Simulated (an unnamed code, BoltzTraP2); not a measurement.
# CaO: band edges, effective masses and transport, part 2 of 3

How do electrons and holes move in CaO? Find the band edges, their curvature and the transport coefficients against doping.

unnamed code; DFT LDA, scalar-relativistic, plane waves, PAW.

So far, gap on the ground-state mesh (eV): step 2 (a first look on a coarse mesh) 3.01; step 3 (relaxing cell and atoms, k-mesh 9×9×6, smearing width 0.02 eV) 3.22. The relaxed cell has a = 3.909, c = 4.684 Å (conventional setting).

## Step 4: Tighter thresholds

The runs that follow take small differences, which need a base closer to rest than an ordinary relaxation gives.

input.yaml

```yaml
crystal:
  lattice:
    - [3.9088234038, 0.0, 0.0]
    - [-1.9544117019, 3.3851403666, 0.0]
    - [0.0, 0.0, 4.6839899287]
  atoms:
    - { symbol: Ca, position: [0.3333333333, 0.6666666667, 0.75] }
    - { symbol: Ca, position: [0.6666666667, 0.3333333333, 0.25] }
    - { symbol: O, position: [0.3333333333, 0.6666666667, 0.25] }
    - { symbol: O, position: [0.6666666667, 0.3333333333, 0.75] }
kpoints:
  mp_grid: { grid: [9, 9, 6] }
hamiltonian:
  xc: lda
scf:
  occupations: { method: fixed }
output:
  forces: true
  stress: true
  eigenvalues: true
  write_density: true
  write_potential: true
  elf: true
  volumetric_format: npy
relax:
  adjacent_minimum: "off"
  f_tol: 0.001
  max_steps: 60
  cell: { stress_tol: 0.01 }
```

Run with:

```
$ dft run input.yaml --threads 2 --pin off --max-ram 5120MiB --backend cpu --events-out ev --progress --plain --runs-dir out
```

Numbers of over 12 decimals in the logs are rounded to 6 here.

The log of the run:

```text
[...]
Crystal: 4 atoms, lattice volume = 61.978 Å³
Basis set: ecut = 420 eV, 1215 PW (Γ)
Bands: 20, of which v1, the nominal top of the filled ones, is band 16 counted from 1 (15 counted from 0)
Symmetry: 24 space group operations
[...]
k-points: 48 of 486
[...]
SCF iter   1: F=—  HF=-4662.875555 eV  |F-HF|=—  |Δ(HF+E_count)|=         —  Δρ=1.59e-2  dr2=1.55e-1  ethr=1.77e-3  ⟨swp⟩=4.3  Hψ=4158  notcnv=0  defer=72
[...]
SCF iter   7: F=-4662.835401 eV  HF=-4662.835401 eV  |F-HF|=5.24e-10  |Δ(HF+E_count)|=   5.74e-8  Δρ=1.26e-6  dr2=8.67e-10  ethr=2.79e-10  ⟨swp⟩=5.4  Hψ=5575  notcnv=0
SCF 1 converged in 7 iterations: F = -4662.835401 eV  dr2 = 8.67e-10
[...]
relax step   1: F+E_penalty+E_count = -4662.83540146 eV  Δ(F+E_penalty+E_count) = +0.000e0 eV  max|allowed force component| = 7.401e-17 eV/Å  Δτ_max = 0.0000 Å  P = -0.021 GPa  Ω = 61.978 Å³  (7 SCF iters, dr2 threshold 1.00e-7 eV, accepted)
Crystal: 4 atoms, lattice volume = 61.966 Å³
[...]
SCF iter   4: F=-4662.835444 eV  HF=-4662.835444 eV  |F-HF|=1.22e-10  |Δ(HF+E_count)|=   3.88e-9  Δρ=9.69e-7  dr2=7.78e-10  ethr=8.40e-12  ⟨swp⟩=6.2  Hψ=6260  notcnv=0
SCF 2 converged in 4 iterations: F = -4662.835444 eV  dr2 = 7.78e-10
relax step   2: F+E_penalty+E_count = -4662.83544375 eV  Δ(F+E_penalty+E_count) = -4.229e-5 eV  max|allowed force component| = 4.626e-17 eV/Å  Δτ_max = 0.0000 Å  P = +0.002 GPa  Ω = 61.966 Å³  energy of the carried Pulay correction = +4.138e-5 eV  (4 SCF iters, dr2 threshold 2.69e-9 eV, accepted)
[...]
SCF iter   7: F=-4662.835411 eV  HF=-4662.835411 eV  |F-HF|=9.09e-13  |Δ(HF+E_count)|=  2.73e-12  Δρ=5.40e-8  dr2=1.33e-12  ethr=1.00e-12  ⟨swp⟩=7.9  Hψ=5880  notcnv=0
SCF 3 converged in 7 iterations: F = -4662.835411 eV  dr2 = 1.33e-12
relax step   3: F+E_penalty+E_count = -4662.83541114 eV  Δ(F+E_penalty+E_count) = +3.261e-5 eV  max|allowed force component| = 3.701e-17 eV/Å  Δτ_max = 0.0000 Å  P = +0.001 GPa  Ω = 61.966 Å³  stress off target by 2.88e-3 GPa  SCF on the basis re-selected at this cell (its energy is not comparable with the rows above)  (7 SCF iters)
[...]
SCF converged after 7 iterations
Free energy (F): -4662.835411 eV
[...]
Internal energy: -4662.835411 eV  (E = F + TS)
E sigma→0 (E₀):  -4662.835411 eV
Fermi energy:    6.039827 eV
[...]
--- Stress (GPa, compression-positive) ---
        0.002432       0.000000       0.000000
        0.000000       0.002432       0.000000
        0.000000       0.000000      -0.002883
  P = ⅓ Tr σ = 0.0007 GPa (0.007 kbar)
--- Band table (eV; the first three rows and the last of 48) ---
  k-point 0: bands = [... 12 lower, 4.7544, 4.7544, 4.9799, 6.0398, 9.2604, 12.2026, 12.2026, 13.9751]
  k-point 1: bands = [... 12 lower, 4.7219, 4.7219, 4.7792, 5.5736, 9.5530, 12.4903, 12.4903, 13.4150]
  k-point 2: bands = [... 12 lower, 4.6409, 4.6545, 4.6545, 4.7778, 10.2039, 12.2041, 13.2247, 13.2247]
  k-point 47: bands = [... 12 lower, 5.0137, 5.0137, 5.0784, 5.0784, 10.7259, 10.7259, 13.6662, 13.6662]
--- Relaxed structure (2 steps of the walk, 2 accepted, 1 SCFs on fresh bases) ---
[...]
cell:  # Å, volume = 61.9658 Å³
    - [3.908642, 0.0, 0.0]
    - [-1.954321, 3.384983, 0.0]
    - [0.0, 0.0, 4.683488]
  atoms:
    - { symbol: Ca, position: [0.333333, 0.666667, 0.750000] }
    - { symbol: Ca, position: [0.666667, 0.333333, 0.250000] }
    - { symbol: O, position: [0.333333, 0.666667, 0.250000] }
    - { symbol: O, position: [0.666667, 0.333333, 0.750000] }
```

It took 4.5 s on 2 threads of Arm Neoverse V2, shared host; peak memory 0.34 GiB.

Little changed from the start: no atom moved by 0.005 Å and no cell edge by 0.1 %.

Numbers from this step:

```
pressure                            : 6.60e-4 GPa
gap on the ground-state mesh        : 3.221 eV
direct gap on the ground-state mesh : 3.221 eV
```

ELF in the ac plane at fractional y = 0.333, with atoms of Ca and O within 0.2 Å of it. It is the smooth field of the valence electrons, not physical close to the nuclei.

Values, 16 rows by 14 columns, each cell a mean:
```
0.04 0.03 0.03 0.03 0.04 0.11 0.26 0.43 0.50 0.53 0.52 0.46 0.33 0.16
0.06 0.04 0.05 0.04 0.05 0.19 0.48 0.72 0.79 0.81 0.80 0.76 0.60 0.30
0.07 0.08 0.14 0.12 0.08 0.24 0.60 0.81 0.78 0.67 0.73 0.81 0.72 0.39
0.08 0.11 0.21 0.17 0.09 0.26 0.62 0.81 0.67 0.38 0.53 0.78 0.75 0.41
0.07 0.09 0.16 0.14 0.08 0.25 0.61 0.81 0.74 0.58 0.67 0.80 0.73 0.39
0.06 0.05 0.08 0.07 0.06 0.22 0.54 0.78 0.81 0.80 0.81 0.80 0.67 0.35
0.05 0.03 0.03 0.03 0.04 0.13 0.33 0.54 0.62 0.65 0.63 0.57 0.42 0.20
0.04 0.04 0.04 0.04 0.04 0.06 0.10 0.16 0.18 0.19 0.19 0.17 0.12 0.07
0.07 0.15 0.22 0.19 0.10 0.04 0.05 0.18 0.32 0.41 0.37 0.23 0.08 0.04
0.10 0.29 0.42 0.36 0.18 0.06 0.17 0.57 0.76 0.81 0.79 0.66 0.30 0.07
0.13 0.39 0.55 0.48 0.23 0.11 0.40 0.81 0.85 0.83 0.84 0.83 0.59 0.17
0.14 0.41 0.58 0.50 0.24 0.13 0.49 0.84 0.83 0.77 0.80 0.84 0.67 0.22
0.14 0.40 0.56 0.49 0.23 0.12 0.44 0.83 0.85 0.81 0.83 0.84 0.62 0.19
0.12 0.34 0.49 0.42 0.20 0.08 0.27 0.72 0.84 0.85 0.85 0.78 0.44 0.11
0.08 0.19 0.27 0.24 0.12 0.04 0.07 0.26 0.46 0.56 0.52 0.34 0.11 0.04
0.05 0.07 0.09 0.08 0.05 0.04 0.05 0.08 0.12 0.14 0.13 0.09 0.06 0.04
```
Columns run along a (3.9 Å), rows up along c (4.7 Å). Atoms in or near the plane, at fractional coordinates: Ca at (0.67, 0.25), O at (0.67, 0.75).

Valence density in the ac plane at fractional y = 0.333, with atoms of Ca and O within 0.2 Å of it. It is the smooth field of the valence electrons, not physical close to the nuclei.

Ten even steps from '_' (0.1 e/Å³) to '@' (6.9 e/Å³), each cell a mean:
```
____________________________
________________..::....____
______________..==##++::____
______________::**@@%%==..__
______________::++%%**--____
______________..::----..____
____________________________
____________________________
____________________________
______________..::--::..____
______________::++##**--..__
______________--##@@%%++..__
______________--**%%##==..__
______________..--====::____
__________________....______
____________________________
```
Columns run along a (3.9 Å), rows up along c (4.7 Å). Atoms in or near the plane, at fractional coordinates: Ca at (0.67, 0.25), O at (0.67, 0.75).

Electrostatic potential energy in the ac plane at fractional y = 0.333, with atoms of Ca and O within 0.2 Å of it. With pseudopotentials it is smooth inside the atoms' cores, unlike the true potential.

Values in eV, 16 rows by 14 columns, each cell a mean:
```
  9   8   8   8   9   9  10  10   9   8   8   9  10  10
  8   7   6   7   8   9  10   9   1  -7  -3   7  10  10
  8   6   5   5   7   9  10  -4 -25 -34 -30 -12   8  10
  7   5   4   4   6   9   9 -12 -34 -47 -41 -21   4   9
  7   5   4   5   6   9  10  -7 -27 -38 -33 -16   7   9
  8   7   6   6   7   9  10   5 -10 -20 -15   0  10  10
  9   8   8   8   9  10  10  10   9   7   8  10  10  10
  9   9   9   9   9   9   9   8   7   7   7   8   9   9
  9  10  10  10  10   8   6   3  -2  -5  -3   1   5   8
  9  10  11  11  10   7   3  -7 -18 -25 -22 -12   0   6
  9  10  11  11   9   6  -3 -23 -42 -50 -47 -31  -9   3
  8  10  11  11   9   5  -6 -31 -48 -51 -51 -39 -13   1
  8  10  11  11   9   5  -4 -26 -44 -50 -49 -34 -11   2
  9  11  11  11  10   7   1 -14 -29 -37 -33 -19  -4   5
  9  10  11  10  10   8   6   1  -5  -9  -7  -2   4   7
  9  10  10  10  10   9   8   7   5   4   4   6   8   9
```
Columns run along a (3.9 Å; values clipped at the 3rd and 97th percentile), rows up along c (4.7 Å). Atoms in or near the plane, at fractional coordinates: Ca at (0.67, 0.25), O at (0.67, 0.75).

## Step 5: Bands over the whole zone

A mesh of 18×18×12 points at fixed density shows where the extrema lie and feeds the interpolation.

input.yaml

```yaml
crystal:
  lattice:
    - [3.9086417119, 0.0, 0.0]
    - [-1.9543208559, 3.3849830168, 0.0]
    - [0.0, 0.0, 4.6834879037]
  atoms:
    - { symbol: Ca, position: [0.3333333333, 0.6666666667, 0.75] }
    - { symbol: Ca, position: [0.6666666667, 0.3333333333, 0.25] }
    - { symbol: O, position: [0.3333333333, 0.6666666667, 0.25] }
    - { symbol: O, position: [0.6666666667, 0.3333333333, 0.75] }
kpoints:
  mp_grid: { grid: [9, 9, 6] }
  band_path:
    path:
      - [[0.0, 0.0, 0.0], [0.5, 0.0, 0.0], [0.33333333, 0.33333333, 0.0], [0.0, 0.0, 0.0], [0.0, 0.0, 0.5], [0.5, 0.0, 0.5], [0.33333333, 0.33333333, 0.5], [0.0, 0.0, 0.5]]
      - [[0.5, 0.0, 0.5], [0.5, 0.0, 0.0]]
      - [[0.33333333, 0.33333333, 0.5], [0.33333333, 0.33333333, 0.0]]
    npoints: 8
hamiltonian:
  xc: lda
scf:
  occupations: { method: gaussian, width: 0.01 }
  n_extra_bands: 10
output:
  eigenvalues: true
  boltztrap: { nscf_kmesh: [18, 18, 12] }
checkpoint:
  read: start.run
  write: ck
  compress: false
  write_wavefunctions: false
  write_every: 100000
```

The log of the run:

```text
[...]
Crystal: 4 atoms, lattice volume = 61.966 Å³
Basis set: ecut = 420 eV, 1215 PW (Γ)
Bands: 26, of which v1, the nominal top of the filled ones, is band 16 counted from 1 (15 counted from 0)
Symmetry: 24 space group operations
[...]
k-points: 48 of 486
[...]
SCF iter   3: F=-4662.835411 eV  HF=-4662.835411 eV  |F-HF|=4.73e-11  |Δ(HF+E_count)|=  1.11e-10  Δρ=4.25e-7  dr2=6.80e-11  ethr=1.42e-12  ⟨swp⟩=1.0  Hψ=2915  notcnv=0
SCF 1 converged in 3 iterations: F = -4662.835411 eV  dr2 = 6.80e-11
[...]
NSCF: frozen V_eff on 75 k-points
[...]
SCF converged after 3 iterations
Free energy (F): -4662.835411 eV
[...]
Internal energy: -4662.835411 eV  (E = F + TS)
E sigma→0 (E₀):  -4662.835411 eV
Fermi energy:    7.650118 eV
[...]
--- Band table (eV; the first three rows and the last of 48) ---
  k-point 0: bands = [... 12 lower, 4.7544, 4.7544, 4.9799, 6.0398, 9.2604, 12.2026, 12.2026, 13.9751, ... 6 higher]
  k-point 1: bands = [... 12 lower, 4.7219, 4.7219, 4.7792, 5.5736, 9.5530, 12.4903, 12.4903, 13.4150, ... 6 higher]
  k-point 2: bands = [... 12 lower, 4.6409, 4.6545, 4.6545, 4.7778, 10.2039, 12.2040, 13.2247, 13.2247, ... 6 higher]
  k-point 47: bands = [... 12 lower, 5.0137, 5.0137, 5.0784, 5.0784, 10.7259, 10.7259, 13.6662, 13.6662, ... 6 higher]
```

Wall time 7.2 s (2 threads); peak memory 0.4 GiB; 14 s of CPU time.

Electronic bands along the path, in eV, zero at the Fermi level of the run; v1 is the highest filled band, c1 the lowest empty one:

| point | v4 | v3 | v2 | v1 | c1 | c2 | c3 | c4 |
| --- | --- | --- | --- | --- | --- | --- | --- | --- |
| Γ | -2.90 | -2.90 | -2.67 | -1.61 | 1.61 | 4.55 | 4.55 | 6.33 |
| halfway | -2.72 | -2.62 | -2.46 | -1.87 | 3.05 | 3.99 | 4.19 | 5.97 |
| M | -2.47 | -2.45 | -2.24 | -2.02 | 3.03 | 3.58 | 3.61 | 6.27 |
| halfway | -2.56 | -2.43 | -2.26 | -1.96 | 2.62 | 2.65 | 4.88 | 6.04 |
| K | -2.82 | -2.35 | -2.35 | -1.89 | 2.27 | 2.31 | 5.79 | 5.96 |
| halfway | -2.60 | -2.60 | -2.36 | -1.94 | 3.18 | 3.39 | 4.74 | 5.82 |
| Γ | -2.90 | -2.90 | -2.67 | -1.61 | 1.61 | 4.55 | 4.55 | 6.33 |
| halfway | -2.98 | -2.96 | -2.96 | -2.49 | 2.20 | 5.17 | 5.17 | 5.17 |
| A | -3.04 | -3.04 | -3.04 | -3.04 | 3.44 | 3.44 | 6.38 | 6.38 |
| halfway | -2.85 | -2.85 | -2.73 | -2.73 | 4.20 | 4.20 | 6.12 | 6.12 |
| L | -2.79 | -2.79 | -2.41 | -2.41 | 3.74 | 3.74 | 5.86 | 5.86 |
| halfway | -2.74 | -2.74 | -2.46 | -2.46 | 3.37 | 3.37 | 6.07 | 6.07 |
| H | -2.64 | -2.64 | -2.57 | -2.57 | 3.08 | 3.08 | 6.02 | 6.02 |
| halfway | -2.83 | -2.83 | -2.67 | -2.67 | 4.10 | 4.10 | 6.24 | 6.24 |
| A | -3.04 | -3.04 | -3.04 | -3.04 | 3.44 | 3.44 | 6.38 | 6.38 |
| jump to L | -2.79 | -2.79 | -2.41 | -2.41 | 3.74 | 3.74 | 5.86 | 5.86 |
| halfway | -2.75 | -2.47 | -2.46 | -2.19 | 3.24 | 3.84 | 4.30 | 6.17 |
| M | -2.47 | -2.45 | -2.24 | -2.02 | 3.03 | 3.58 | 3.61 | 6.27 |
| jump to H | -2.64 | -2.64 | -2.57 | -2.57 | 3.08 | 3.08 | 6.02 | 6.02 |
| halfway | -2.77 | -2.53 | -2.53 | -2.17 | 2.55 | 2.85 | 5.47 | 6.28 |
| K | -2.82 | -2.35 | -2.35 | -1.89 | 2.27 | 2.31 | 5.79 | 5.96 |

On this path the gap is direct, 3.22 eV, with the valence top at Γ and the conduction bottom at Γ.

## Step 6: Effective masses

Central differences along 13 directions give the curvature at each extremum. Two step lengths are used, which the caption names.

input.yaml, the sections that differ from step 5:

```yaml
kpoints:
  mp_grid: { grid: [9, 9, 6] }
output:
  eigenvalues: true
  eigenstates:
    kpoints:
      - [0.0, 0.0, 0.0]
      - [0.004976637, -0.002488319, 0.0]
      - [0.0, 0.004309894, 0.0]
      - [0.0, 0.0, 0.005963202]
      - [0.003519014, 0.001288048, 0.0]
      - [0.003519014, -0.004807062, 0.0]
      - [0.003519014, -0.001759507, 0.004216621]
      - [0.003519014, -0.001759507, -0.004216621]
      [... 204 more points cut here ...]
# crystal, hamiltonian, scf, checkpoint: as in step 5
```

The log of the run:

```text
[...]
Crystal: 4 atoms, lattice volume = 61.966 Å³
Basis set: ecut = 420 eV, 1215 PW (Γ)
Bands: 26, of which v1, the nominal top of the filled ones, is band 16 counted from 1 (15 counted from 0)
Symmetry: 24 space group operations
[...]
k-points: 48 of 486
[...]
SCF iter   3: F=-4662.835411 eV  HF=-4662.835411 eV  |F-HF|=4.73e-11  |Δ(HF+E_count)|=  1.11e-10  Δρ=4.25e-7  dr2=6.80e-11  ethr=1.42e-12  ⟨swp⟩=1.0  Hψ=2915  notcnv=0
SCF 1 converged in 3 iterations: F = -4662.835411 eV  dr2 = 6.80e-11
[...]
SCF converged after 3 iterations
Free energy (F): -4662.835411 eV
[...]
Internal energy: -4662.835411 eV  (E = F + TS)
E sigma→0 (E₀):  -4662.835411 eV
Fermi energy:    7.650118 eV
[...]
--- Band table (eV; the first three rows and the last of 48) ---
  k-point 0: bands = [... 12 lower, 4.7544, 4.7544, 4.9799, 6.0398, 9.2604, 12.2026, 12.2026, 13.9751, ... 6 higher]
  k-point 1: bands = [... 12 lower, 4.7219, 4.7219, 4.7792, 5.5736, 9.5530, 12.4903, 12.4903, 13.4150, ... 6 higher]
  k-point 2: bands = [... 12 lower, 4.6409, 4.6545, 4.6545, 4.7778, 10.2039, 12.2040, 13.2247, 13.2247, ... 6 higher]
  k-point 47: bands = [... 12 lower, 5.0137, 5.0137, 5.0784, 5.0784, 10.7259, 10.7259, 13.6662, 13.6662, ... 6 higher]
```

The job ended after 5.5 s (2 threads; peak memory 0.38 GiB).

This step gave:

```yaml
gap: 3.221 eV
least_direct_gap_at_the_extrema: 3.221 eV
```

Principal masses from central differences at 0.008 and 0.03 1/Å; none where several bands meet, where no mass tensor could be fitted or where the gap at the point is too small for a parabola. Band extrema:

| band | point | k1 | k2 | k3 | valleys in the zone | degeneracy | E - E_VBM (eV) | direct gap there (eV) | m1 (m_e) | m2 (m_e) | m3 (m_e) | DOS mass of one valley (m_e) | conductivity mass (m_e) | non-parabolicity (1/eV) |
| --- | --- | --- | --- | --- | --- | --- | --- | --- | --- | --- | --- | --- | --- | --- |
| conduction | Γ | 0 | 0 | 0 | 1 | 1 | 3.221 | 3.221 | 0.385 | 0.385 | 0.563 | 0.437 | 0.431 | - |
| conduction | K | 0.3333 | 0.3333 | 0 | 2 | 1 | 3.879 | 4.155 | 0.569 | 0.781 | 0.781 | 0.702 | 0.694 | - |
| valence | Γ | 0 | 0 | 0 | 1 | 1 | 0 | 3.221 | 0.347 | 2.23 | 2.23 | 1.2 | 0.794 | - |
| valence | K | 0.3333 | 0.3333 | 0 | 2 | 1 | -0.2763 | 4.155 | 1.2 | 2.64 | 2.64 | 2.03 | 1.89 | - |

Cartesian directions of the cell. Directional masses, by row:

| band | point | branch from the edge | offset from the edge (eV) | m along 100 (m_e) | m along 010 (m_e) | m along 001 (m_e) | m along 110 (m_e) | m along 101 (m_e) | m along 011 (m_e) | m along 111 (m_e) |
| --- | --- | --- | --- | --- | --- | --- | --- | --- | --- | --- |
| conduction | Γ | 1 | 0 | 0.385 | 0.385 | 0.563 | 0.385 | 0.457 | 0.457 | 0.431 |
| conduction | K | 1 | 0 | 0.781 | 0.781 | 0.568 | 0.781 | 0.658 | 0.658 | 0.694 |
| conduction | K | 2 | 0.0424 | 0.66 | 0.66 | 1.75 | 0.66 | 0.958 | 0.958 | 0.833 |
| valence | Γ | 1 | 0 | 2.22 | 2.22 | 0.344 | 2.22 | 0.609 | 0.609 | 0.785 |
| valence | K | 1 | 0 | 2.64 | 2.64 | 1.2 | 2.64 | 1.65 | 1.65 | 1.89 |

The band alignment (eV, zero at the valence-band maximum):

|  | energy (eV) |
| --- | --- |
| conduction Γ | 3.22 |
| conduction K | 3.88 |
| conduction K | 3.92 |
| valence Γ | 0.00 |
| valence K | -0.28 |

The refined gap is 3.221 eV, within a few meV of the value on the ground-state mesh.

(Continued in part 3 of 3.)

[Launcher and loader lines and one remark on files are left out of these logs.]

[Logs are printed without paths, hosts, clocks, repeated set-up lines and the standing remarks that a program may print on its own settings, such as how far it seeks lower states.]

[Hosts, paths, dates, database ids (printed as entryN), source tags and the programs' standing remarks are cut or masked in the printed files.]
